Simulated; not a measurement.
# Cost against accuracy in the optics of CdSe (Cadmoselite)

Settings are changed, step by step, from a base run on CdSe (Cadmoselite). The cell comes from an older database entry, whose edges can differ from later determinations, mostly by under a per cent.

Calculated with an electronic-structure code; DFT, PBE, plane-wave PAW, default files, scalar-relativistic, independent-particle optical response without local fields.

Most raw output is cut from this account.

The database entry behind the starting cell differs from later determinations by our own check (inner coordinate of an old entry), so it need not match the best structure at ambient conditions.

### Step 1. Starting point

Symmetry: P6_3mc, No. 186, hexagonal system. Conventional cell: a = 4.300 Å, b = 4.300 Å, c = 7.020 Å, α = 90.00°, β = 90.00°, γ = 120.00°. Nearest to Cd lie 4 Se at 2.61 to 2.70 Å. Nearest to Se lie 4 Cd at 2.61 to 2.70 Å. Farther neighbours and most contacts between anions are not listed.

### Step 2. Spectrum

With the density converged, the vertical transitions are summed over the zone.

Input file input.yaml:

```yaml
crystal:
  lattice:
    - [4.3, 0.0, 0.0]
    - [-2.15, 3.7239092363, 0.0]
    - [0.0, 0.0, 7.02]
  atoms:
    - { symbol: Cd, position: [0.6666666667, 0.3333333333, 0.5] }
    - { symbol: Cd, position: [0.3333333333, 0.6666666667, 0.0] }
    - { symbol: Se, position: [0.6666666667, 0.3333333333, 0.885] }
    - { symbol: Se, position: [0.3333333333, 0.6666666667, 0.385] }
kpoints:
  mp_grid: { grid: [6, 6, 3] }
scf:
  occupations: { method: fixed }
hamiltonian:
  xc: pbe
  pseudopotentials: { kind: paw }
output:
  optics:
    e_range: [0, 20]
    de: 0.05
    sigma: 0.15
    nscf_kmesh: { grid: [9, 9, 4] }
    bands: { spectra_wanted_up_to: 20 }
```

Command:

```sh
> dft run input.yaml --threads 4 --pin off --max-ram 8192MiB --backend cpu --events-out ev --progress --plain --runs-dir out
```

Run time: 2 min. Hardware: 4 threads of Arm Neoverse V1, shared host; peak memory 1.6 GiB; 7.9 min of CPU time.

This step gave:

| Property | Result |
| --- | --- |
| electronic dielectric constant ε∞, mean over x, y and z (by symmetry where fewer were run) | 7.854 |
| absorption onset, first axis (α over 10⁴ cm⁻¹, or the direct gap if that lies higher) | 0.7749 eV |
| main peak of Im epsilon, first axis | 6.221 eV |
| centre of weight of the strongest loss peak in the window | 14.83 eV |
| photocurrent from vertical transitions in a film 500 nm thick on a perfect mirror (two passes), AM1.5G, no front reflection, all carriers collected | 56.19 mA/cm² |
| least direct gap on the mesh | 0.7017 eV |
| bands summed | 90 |
| spectra valid up to | 31.18 eV |
| program's estimate of the k-sum error in Im epsilon | 0.05 % |
| electrons in the f-sum | 29.86 |

Im ε against photon energy; read off at these points:

```
photon energy (eV)  E ∥ x or y   E ∥ z
              0.00           0       0
              0.50      0.0183  0.0155
              1.00        1.42    1.49
              1.50        1.77    1.90
              2.00        1.94    2.11
              2.50        2.30    2.38
              3.00        4.70    2.93
              3.50        5.02    4.67
              4.00        8.11    10.8
              4.50        8.18    9.62
              5.00        8.48    5.76
              5.10        8.81    4.63
              5.50        4.69    3.00
              6.00        8.73    8.86
              6.20        10.5    12.5
              6.50        7.31    7.63
              7.00        6.94    5.39
              7.50        6.50    6.72
              8.00        3.24    3.22
              8.50        2.84    2.94
              9.00        2.35    2.35
              9.50        1.75    2.18
             10.00        1.36    1.55
             10.50        1.48    1.12
             11.00        1.47    1.34
             11.50        1.08    1.09
             12.00       0.742   0.824
             12.50       0.807   0.781
             13.00       0.908   0.883
             13.50       0.708   0.728
             14.00       0.925    1.11
             14.50       0.688   0.701
             15.00       0.733   0.650
             15.50       0.643   0.718
             16.00       0.519   0.539
             16.50       0.445   0.404
             17.00       0.555   0.524
             17.50       0.529   0.478
             18.00       0.400   0.363
             18.50       0.396   0.412
             19.00       0.475   0.455
             19.50       0.466   0.492
             20.00       0.464   0.541
```

### Step 3. Spin-orbit coupling

Does spin-orbit coupling matter here? It needs spinor wave functions, so it costs several times more.

This step: DFT, PBE, plane-wave PAW, default files, with spin-orbit coupling, independent-particle optical response without local fields.

input.yaml: that of step 2 with these lines changed.

```diff
@@ -16,3 +16,6 @@
   xc: pbe
-  pseudopotentials: { kind: paw }
+  pseudopotentials: { kind: paw_fr }
+magnetization:
+  noncollinear: true
+  spin_orbit: true
 output:
```

The job ended after 18 min (4 threads; peak memory 4 GiB).

The run was cut off at the time limit after its SCF cycle had converged; no result of it is taken.

### Step 4. Second-order susceptibility

The static χ(2) follows from first-order wave functions by the 2n+1 theorem, local fields included.

This step: DFT, PBE, plane-wave PAW, default files, scalar-relativistic, static second-order response by perturbation theory.

input.yaml, the sections that differ from step 3:

```yaml
hamiltonian:
  xc: pbe
  pseudopotentials: { kind: paw }
dielectric:
  raman: true
# crystal, kpoints, scf: as in step 3
# magnetization: removed
# output: removed
```

Elapsed: 34 min, on 4 threads; peak memory 4 GiB.

The run was cut off at the time limit after its SCF cycle had converged; no result of it is taken.

### Step 5. Summary of results

| Item | Value |
| --- | --- |
| electronic dielectric constant ε∞, mean over x, y and z (by symmetry where fewer were run) (independent particles) | 7.85 |
| absorption onset, first axis (α over 10⁴ cm⁻¹, or the direct gap if that lies higher) | 0.775 eV |
| main peak of Im epsilon, first axis | 6.22 eV |
| centre of weight of the strongest loss peak in the window, first axis | 14.8 eV |
| photocurrent from vertical transitions in a film 500 nm thick on a perfect mirror (two passes), AM1.5G, no front reflection, all carriers collected | 56.2 mA/cm² |

In words: The absorption coefficient passes 10⁴ cm⁻¹ at 0.77 eV, in the infrared, so it absorbs across the visible. Excitons and phonon-assisted transitions are missing, and so are local fields; PBE gaps are as a rule too small, which pulls the onset down and ε∞ up. In the base run ε includes the program's bounded estimate of what the bands above those summed add. Besides steps told in other documents, this task had 2 steps that ran out of time; those not told in a step above aren't shown.

[Logs are printed without paths, hosts, clocks, repeated set-up lines and the standing remarks that a program may print on its own settings, such as how far it seeks lower states.]

[Hosts, paths, dates, database ids (printed as entryN), source tags and the programs' standing remarks are cut or masked in the printed files.]
